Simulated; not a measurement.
# CdO (Monteponite, Fm-3m): thermal expansion from first principles, part 3 of 4

Aim: the lattice, expansion, heat capacity and bulk modulus of CdO (Monteponite) as it warms.

Measurements to reproduce:
- heat capacity C_P per formula unit 43.7 J/mol/K near room temperature (given in “High-Throughput Prediction of Finite-Temperature Properties using the Quasi-Harmonic Approximation”, 2016, arXiv:1603.06924)

DFT PBEsol, scalar-relativistic, plane waves, PAW (the session's first sound run).

So far, principal linear expansion coefficients at 298 K (× 1e-6/K): step 5 (the quasi-harmonic study, functional PBEsol) 14.9. Also isothermal bulk modulus at 298 K (GPa): step 5 131.

### Step 7. A new level, relaxed again

The functional, the potentials or the cutoff change, so the crystal is relaxed again at the new setting.

This step: DFT PBE+D3(BJ), scalar-relativistic, plane waves, PAW.

Contents of input.yaml:

```yaml
crystal:
  lattice:
    - [0.0, 2.3450557357, 2.3450557357]
    - [2.3450557357, 0.0, 2.3450557357]
    - [2.3450557357, 2.3450557357, 0.0]
  atoms:
    - { symbol: Cd, position: [0.0, 0.0, 0.0] }
    - { symbol: O, position: [0.5, 0.5, 0.5] }
kpoints:
  mp_grid: { grid: [16, 16, 16] }
hamiltonian:
  xc: pbe
  dispersion: d3bj
scf:
  occupations: { method: methfessel_paxton, width: 0.2 }
  lower_state_search: "off"
output:
  forces: true
  stress: true
  eigenvalues: true
relax:
  adjacent_minimum: "off"
  f_tol: 0.001
  max_steps: 60
  cell: { stress_tol: 0.01 }
```

Run with:

```console
> dft run input.yaml --threads 8 --pin off --max-ram 16384MiB --backend cpu --events-out ev --progress --plain --runs-dir out
```

Numbers of over 12 decimals in the logs are rounded to 6 here.

The program printed:

```text
[...]
Crystal: 2 atoms, lattice volume = 25.792 Å³
Basis set: ecut = 420 eV, 531 PW (Γ), exchange–correlation on 48×48×48 points (8 copies of the dense FFT grid, shifted against one another)
Bands: 17, of which v1, the nominal top of the filled ones, is band 13 counted from 1 (12 counted from 0)
Symmetry: 48 space group operations
[...]
k-points: 145 of 4096
[...]
SCF iter   1: F=—  HF=-8822.002944 eV  |F-HF|=—  |Δ(HF+E_count)|=         —  Δρ=1.12e-3  dr2=1.80e-4  ethr=1.77e-3  ⟨swp⟩=4.2  Hψ=10273  notcnv=0
[...]
SCF iter   4: F=-8822.003356 eV  HF=-8822.003355 eV  |F-HF|=8.25e-8  |Δ(HF+E_count)|=   6.43e-6  S|Δr|=    0.00e0  Δρ=1.92e-5  dr2=2.94e-8  ethr=3.85e-10  ⟨swp⟩=2.7  Hψ=9940  notcnv=0
SCF 1 converged in 4 iterations: F = -8822.003356 eV  dr2 = 2.94e-8
[...]
relax step   1: F+E_penalty+E_count = -8822.00335552 eV  Δ(F+E_penalty+E_count) = +0.000e0 eV  max|allowed force component| = 1.150e-29 eV/Å  Δτ_max = 0.0000 Å  P = +3.285 GPa  Ω = 25.792 Å³  (4 SCF iters, dr2 threshold 1.00e-7 eV, accepted)
Crystal: 2 atoms, lattice volume = 26.488 Å³
[...]
SCF iter   6: F=-8822.006725 eV  HF=-8822.006725 eV  |F-HF|=1.51e-8  |Δ(HF+E_count)|=   5.81e-7  S|Δr|=    0.00e0  Δρ=8.96e-6  dr2=1.19e-8  ethr=7.69e-10  ⟨swp⟩=5.0  Hψ=10442  notcnv=0
SCF 2 converged in 6 iterations: F = -8822.006725 eV  dr2 = 1.19e-8
relax step   2: F+E_penalty+E_count = -8822.00672453 eV  Δ(F+E_penalty+E_count) = -3.369e-3 eV  max|allowed force component| = 9.072e-30 eV/Å  Δτ_max = 0.0000 Å  P = -0.608 GPa  Ω = 26.488 Å³  energy of the carried Pulay correction = -2.242e-3 eV  (6 SCF iters, dr2 threshold 2.00e-7 eV, accepted)
Crystal: 2 atoms, lattice volume = 26.377 Å³
[...]
SCF iter   4: F=-8822.007298 eV  HF=-8822.007298 eV  |F-HF|=4.59e-8  |Δ(HF+E_count)|=   6.40e-9  S|Δr|=    0.00e0  Δρ=1.78e-5  dr2=6.56e-8  ethr=7.69e-10  ⟨swp⟩=2.0  Hψ=8764  notcnv=0
SCF 3 converged in 4 iterations: F = -8822.007298 eV  dr2 = 6.56e-8
relax step   3: F+E_penalty+E_count = -8822.00729774 eV  Δ(F+E_penalty+E_count) = -5.732e-4 eV  max|allowed force component| = 5.785e-30 eV/Å  Δτ_max = 0.0000 Å  P = -0.021 GPa  Ω = 26.377 Å³  energy of the carried Pulay correction = -1.888e-3 eV  (4 SCF iters, dr2 threshold 2.00e-7 eV, accepted)
[...]
relax step   4: F+E_penalty+E_count = -8822.00731088 eV  Δ(F+E_penalty+E_count) = -1.314e-5 eV  max|allowed force component| = 3.708e-29 eV/Å  Δτ_max = 0.0000 Å  P = -0.001 GPa  Ω = 26.373 Å³  energy of the carried Pulay correction = -1.875e-3 eV  (4 SCF iters, dr2 threshold 1.13e-9 eV, accepted)
[...]
relax step   5: F+E_penalty+E_count = -8822.00934639 eV  Δ(F+E_penalty+E_count) = -2.036e-3 eV  max|allowed force component| = 4.365e-29 eV/Å  Δτ_max = 0.0000 Å  P = +0.110 GPa  Ω = 26.373 Å³  stress off target by 1.10e-1 GPa  SCF on the basis re-selected at this cell (its energy is not comparable with the rows above)  (7 SCF iters)
[...]
relax step   6: F+E_penalty+E_count = -8822.00928421 eV  Δ(F+E_penalty+E_count) = +6.219e-5 eV  max|allowed force component| = 8.415e-30 eV/Å  Δτ_max = 0.0000 Å  P = -0.003 GPa  Ω = 26.394 Å³  energy of the carried Pulay correction = -6.938e-5 eV  (4 SCF iters, dr2 threshold 3.00e-8 eV, accepted)
[...]
SCF iter   6: F=-8822.009356 eV  HF=-8822.009356 eV  |F-HF|=1.82e-12  |Δ(HF+E_count)|=  5.46e-12  S|Δr|=    0.00e0  Δρ=1.59e-8  dr2=3.01e-14  ethr=1.00e-12  ⟨swp⟩=4.0  Hψ=8041  notcnv=0
SCF 7 converged in 6 iterations: F = -8822.009356 eV  dr2 = 3.01e-14
relax step   7: F+E_penalty+E_count = -8822.00935559 eV  Δ(F+E_penalty+E_count) = -7.138e-5 eV  max|allowed force component| = 1.124e-29 eV/Å  Δτ_max = 0.0000 Å  P = -0.001 GPa  Ω = 26.394 Å³  stress off target by 1.05e-3 GPa  SCF on the basis re-selected at this cell (its energy is not comparable with the rows above)  (6 SCF iters)
[...]
SCF converged after 6 iterations
[...]
Free energy (F): -8822.009356 eV
[...]
Internal energy: -8822.012498 eV  (E = F + TS)
E sigma→0 (E₀):  -8822.010141 eV
Entropy (-TS):   0.003142 eV (1.571 meV/atom)
Fermi energy:    12.394398 eV
[...]
--- Stress (GPa, compression-positive) ---
       -0.001053       0.000000       0.000000
        0.000000      -0.001053       0.000000
        0.000000       0.000000      -0.001053
  P = ⅓ Tr σ = -0.0011 GPa (-0.011 kbar)
--- Band table (eV; the first three rows and the last of 145) ---
  k-point 0: bands = [... 9 lower, 5.9731, 11.0557, 11.0557, 11.0557, 11.9079, 26.8580, 29.2683, 29.2683]
  k-point 1: bands = [... 9 lower, 5.9446, 10.5770, 11.1090, 11.1090, 12.4433, 26.4263, 28.6771, 28.8633]
  k-point 2: bands = [... 9 lower, 5.8899, 9.9183, 11.2578, 11.2578, 13.2757, 25.2491, 28.0105, 28.0105]
  k-point 144: bands = [... 9 lower, 6.5327, 9.4430, 9.4430, 10.5182, 18.2677, 21.2018, 21.2018, 22.9901]
--- Relaxed structure (5 steps of the walk, 5 accepted, 2 SCFs on fresh bases) ---
[...]
cell:  # Å, volume = 26.3942 Å³
    - [0, 2.363158, 2.363158]
    - [2.363158, 0, 2.363158]
    - [2.363158, 2.363158, 0]
  atoms:
    - { symbol: Cd, position: [0, 0, 0] }
    - { symbol: O, position: [0.5, 0.5, 0.5] }
```

The job ended after 4 s (8 threads of Arm Neoverse V1, shared host; peak memory 0.39 GiB).

Step by step:

```csv
step,energy less that of the first step (eV),largest force component (eV/Å),pressure (GPa),volume (Å³)
1,0.0000,0.0000,3.29,25.79
2,-0.0034,0.0000,-0.61,26.49
3,-0.0039,0.0000,-0.02,26.38
4,-0.0040,0.0000,0.00,26.37
5*,-0.0060,0.0000,0.11,26.37
6,-0.0059,0.0000,0.00,26.39
7*,-0.0060,0.0000,0.00,26.39
```

Relaxation steps marked * repeat the geometry before them on a plane-wave basis chosen anew for their cell, so energy and pressure can jump there.

Forces are held to the 48 operations that the run works with; a distortion that breaks them can't arise in this run.

```
conventional cell, symmetrised  before  after  change
                         a (Å)   4.690  4.726  +0.8 %
                         b (Å)   4.690  4.726  +0.8 %
                         c (Å)   4.690  4.726  +0.8 %
              volume (Å³/atom)   12.90  13.20  +2.3 %
```

The relaxed structure:

```cif
data_structure
_symmetry_space_group_name_H-M 'P 1'
_symmetry_Int_Tables_number 1
_cell_length_a 3.3420
_cell_length_b 3.3420
_cell_length_c 3.3420
_cell_angle_alpha 60.000
_cell_angle_beta 60.000
_cell_angle_gamma 60.000
_cell_volume 26.39
loop_
_atom_site_label
_atom_site_type_symbol
_atom_site_fract_x
_atom_site_fract_y
_atom_site_fract_z
_atom_site_occupancy
Cd1 Cd 0.00000 0.00000 0.00000 1
O2 O 0.50000 0.50000 0.50000 1
```

This step gave:

```
pressure        : -0.001053 GPa
volume per atom : 13.20 Å³/atom
```

The residual pressure is -0.0011 GPa, small enough for phonons.

### Step 8. Phonons on strained cells

Thermal expansion follows from how the free energy of the vibrations (and of the electrons in a metal) changes with strain, so the program makes strained cells, their phonons and a fit in one run.

input.yaml, the sections that differ from step 7:

```yaml
crystal:
  lattice:
    - [0.0, 2.3631578867, 2.3631578867]
    - [2.3631578867, 0.0, 2.3631578867]
    - [2.3631578867, 2.3631578867, 0.0]
  atoms:
    - { symbol: Cd, position: [0.0, 0.0, 0.0] }
    - { symbol: O, position: [0.5, 0.5, 0.5] }
output:
  eigenvalues: true
phonons:
  method: dfpt
  qmesh: [4, 4, 4]
  temperatures: { t_max: 1200.0, t_step: 50 }
  thermal_expansion: {}
# kpoints, hamiltonian, scf: as in step 7
# relax: removed
```

The program printed:

```text
[...]
Crystal: 2 atoms, lattice volume = 26.394 Å³
Basis set: ecut = 487.2 eV, 645 PW (Γ), exchange–correlation on 50×50×50 points (8 copies of the dense FFT grid, shifted against one another)
Bands: 17, of which v1, the nominal top of the filled ones, is band 13 counted from 1 (12 counted from 0)
Symmetry: 48 space group operations
[...]
k-points: 145 of 4096
[...]
SCF iter   1: F=—  HF=-8822.016487 eV  |F-HF|=—  |Δ(HF+E_count)|=         —  Δρ=1.29e-3  dr2=1.63e-4  ethr=1.77e-3  ⟨swp⟩=4.2  Hψ=10412  notcnv=0
[...]
SCF iter   8: F=-8822.016968 eV  HF=-8822.016968 eV  |F-HF|=1.82e-12  |Δ(HF+E_count)|=  8.55e-11  S|Δr|=    0.00e0  Δρ=2.07e-7  dr2=1.10e-11  ethr=1.00e-12  ⟨swp⟩=3.6  Hψ=10868  notcnv=0
SCF 1 converged in 8 iterations: F = -8822.016968 eV  dr2 = 1.10e-11
[...]
relax step   1: F+E_penalty+E_count = -8822.01696770 eV  Δ(F+E_penalty+E_count) = +0.000e0 eV  max|allowed force component| = 9.203e-30 eV/Å  Δτ_max = 0.0000 Å  (8 SCF iters, accepted)
SCF converged after 8 iterations
[...]
Free energy (F): -8822.016968 eV
[...]
Internal energy: -8822.020113 eV  (E = F + TS)
E sigma→0 (E₀):  -8822.017754 eV
Entropy (-TS):   0.003145 eV (1.573 meV/atom)
Fermi energy:    12.393991 eV
[...]
--- Stress (GPa, compression-positive) ---
       -0.006152       0.000000      -0.000000
       -0.000000      -0.006152      -0.000000
       -0.000000      -0.000000      -0.006152
  P = ⅓ Tr σ = -0.0062 GPa (-0.062 kbar)
--- Band table (eV; the first three rows and the last of 145) ---
  k-point 0: bands = [... 9 lower, 5.9721, 11.0562, 11.0562, 11.0562, 11.9089, 26.8568, 29.2670, 29.2670]
  k-point 1: bands = [... 9 lower, 5.9436, 10.5776, 11.1094, 11.1094, 12.4442, 26.4253, 28.6764, 28.8625]
  k-point 2: bands = [... 9 lower, 5.8890, 9.9187, 11.2583, 11.2583, 13.2765, 25.2483, 28.0099, 28.0099]
  k-point 144: bands = [... 9 lower, 6.5318, 9.4426, 9.4426, 10.5182, 18.2685, 21.2016, 21.2016, 22.9901]
── thermal expansion: 3 new cells, 3 in all ──
thermal expansion: variable-cell relaxation of cell 1
thermal expansion: relaxation of cell 1
thermal expansion: relaxation of cell 2
thermal expansion: relaxation of cell 3
── thermal expansion: 2 new cells, 5 in all ──
thermal expansion: relaxation of cell 4
thermal expansion: electrons of cell 4
thermal expansion: phonons of cell 4
thermal expansion: relaxation of cell 5
thermal expansion: electrons of cell 1
thermal expansion: electrons of cell 2
thermal expansion: electrons of cell 3
thermal expansion: electrons of cell 5
thermal expansion: phonons of cell 5
── thermal expansion: 7 new cells, 12 in all ──
thermal expansion: relaxation of cell 6
thermal expansion: relaxation of cell 7
thermal expansion: relaxation of cell 8
thermal expansion: relaxation of cell 9
thermal expansion: relaxation of cell 10
thermal expansion: relaxation of cell 11
thermal expansion: relaxation of cell 12
thermal expansion: electrons of cell 6
thermal expansion: electrons of cell 7
thermal expansion: electrons of cell 8
thermal expansion: electrons of cell 9
thermal expansion: electrons of cell 10
thermal expansion: electrons of cell 11
thermal expansion: electrons of cell 12
thermal expansion: phonons of cell 6
thermal expansion: phonons of cell 7
thermal expansion: phonons of cell 8
thermal expansion: phonons of cell 9
--- Relaxed structure (1 steps of the walk, 1 accepted, 0 SCFs on fresh bases) ---
  F+E_penalty+E_count = -8822.01696770 eV   max|allowed force component| = 9.203e-30 eV/Å
  atoms:
    - { symbol: Cd, position: [0.0, 0.0, 0.0] }
    - { symbol: O, position: [0.5, 0.5, 0.5] }
--- Thermal expansion: 12 cells in 3 rounds, 0 GPa ---
  no lower state was looked for at cell 4: scf.lower_state_search: off
  without vibrations: a 3.34209, b 3.34209, c 3.34209 Å, V 26.3960 Å³, B 134.71 GPa
  at 0 K: a 3.35043, b 3.35043, c 3.35043 Å, V 26.5943 Å³, B 130.95 GPa
  zero-point expansion: a +0.250, b +0.250, c +0.250, V +0.751 %
[...]
0.00    3.35043    3.35043    3.35043    26.5943 |    0.00    0.00    0.00    0.00 |   28.05 |     0.000     0.000 |   130.95   130.95
   150.00    3.35307    3.35307    3.35307    26.6572 |   10.98   10.98   10.98   32.95 |   40.60 |    35.593    35.259 |   127.78   129.00
   298.15    3.35982    3.35982    3.35982    26.8185 |   15.39   15.39   15.39   46.16 |       - |    46.387    45.140 |   121.56   124.92
   400.00    3.36538    3.36538    3.36538    26.9517 |   16.98   16.98   16.98   50.94 |   48.77 |    49.184    47.216 |   116.81   121.68
   550.00    3.37449    3.37449    3.37449    27.1712 |   19.07   19.07   19.07   57.21 |   52.21 |    51.768    48.554 |   109.10   116.32
   700.00    3.38475    3.38475    3.38475    27.4198 |   21.52   21.52   21.52   64.57 |   55.79 |    54.004    49.177 |   100.16   109.99
   850.00    3.39652    3.39652    3.39652    27.7068 |   25.00   25.00   25.00   75.00 |   60.02 |    56.665    49.535 |    89.38   102.24
  1000.00    3.41063    3.41063    3.41063    28.0536 |   30.91   30.91   30.91   92.73 |   65.62 |    60.753    49.779 |    75.54    92.19
  1150.00    3.42940    3.42940    3.42940    28.5194 |   44.74   44.74   44.74  134.22 |   74.45 |    69.798    49.973 |    55.72    77.82
  1200.00    3.43792    3.43792    3.43792    28.7324 |   55.63   55.63   55.63  166.89 |   79.13 |    76.817    50.035 |    46.31    71.10
[...]
vibrations' free energy: its fit leaves 0.0013 meV an atom at the most
[...]
free energies summed between the sampled wave vectors
[...]
the energies and the vibrations are of d3bj (s6 = 1.0, s8 = 0.7875, a1 = 0.4289, a2_bohr = 4.4407) at the weights and the pressure of the crystal at rest
[...]
the FFT grids of the static calculations differ: 24 × 24 × 24, 25 × 25 × 25
```

Wall time 40 min (8 threads); peak memory 4.8 GiB; 5.1 h of CPU time.

This step gave:

```
pressure                                         : -0.006152 GPa
volume expansion coefficient at 298 K            : 46.16 1e-6/K
C_P at 298 K                                     : 23.19 J/mol-atom/K
entropy at 298 K                                 : 29.79 J/mol-atom/K
isothermal bulk modulus at 298 K                 : 121.6 GPa
Grüneisen parameter at 298 K                     : 2.008
volume at 298 K                                  : 13.41 Å³/atom
principal linear expansion coefficients at 298 K : 15.39, 15.39, 15.39 1e-6/K
```

Strained cells of the study; zero-point energy where phonons were solved; the pressures are stresses at a fixed cutoff and can carry an offset from the finite basis. Expansion cells, by row:

| cell | \|a\| (Å) | \|b\| (Å) | \|c\| (Å) | V (Å³/atom) | E - E_lowest (meV/atom) | pressure, compression positive (GPa) | gap (eV) | zero-point energy (meV/atom) |
| --- | --- | --- | --- | --- | --- | --- | --- | --- |
| 1 | 3.342 | 3.342 | 3.342 | 13.2 | 0 | -0.052 | - | - |
| 2 | 3.369 | 3.369 | 3.369 | 13.52 | 3.117 | -3.093 | - | - |
| 3 | 3.315 | 3.315 | 3.315 | 12.89 | 3.23 | 3.359 | - | - |
| 4 | 3.342 | 3.342 | 3.342 | 13.2 | 0.001 | -0.08 | - | 40.16 |
| 5 | 3.359 | 3.359 | 3.359 | 13.4 | 1.268 | -2.023 | - | 38.93 |
| 6 | 3.38 | 3.38 | 3.38 | 13.65 | 6.271 | -4.285 | - | 37.37 |
| 7 | 3.399 | 3.399 | 3.399 | 13.89 | 13.82 | -6.137 | - | 35.98 |
| 8 | 3.419 | 3.419 | 3.419 | 14.13 | 24.13 | -7.836 | - | 34.57 |
| 9 | 3.438 | 3.438 | 3.438 | 14.37 | 37.06 | -9.39 | - | 33.15 |
| 10 | 3.309 | 3.309 | 3.309 | 12.81 | 5.024 | 4.246 | - | - |
| 11 | 3.326 | 3.326 | 3.326 | 13 | 1.217 | 2.007 | - | - |
| 12 | 3.465 | 3.465 | 3.465 | 14.71 | 59.53 | -11.35 | - | - |

(Continued in part 4 of 4.)

[Logs are printed without paths, hosts, clocks, repeated set-up lines and the standing remarks that a program may print on its own settings, such as how far it seeks lower states.]

[Hosts, paths, dates, database ids (printed as entryN), source tags and the programs' standing remarks are cut or masked in the printed files.]

[A step with changed settings may run another functional than the one named; its input shows which.]

[Pressures of single members of a volume series are the stress at the run's cutoff; with an incomplete basis they can lie off −dE/dV of the same runs, and they are not shown converged.]
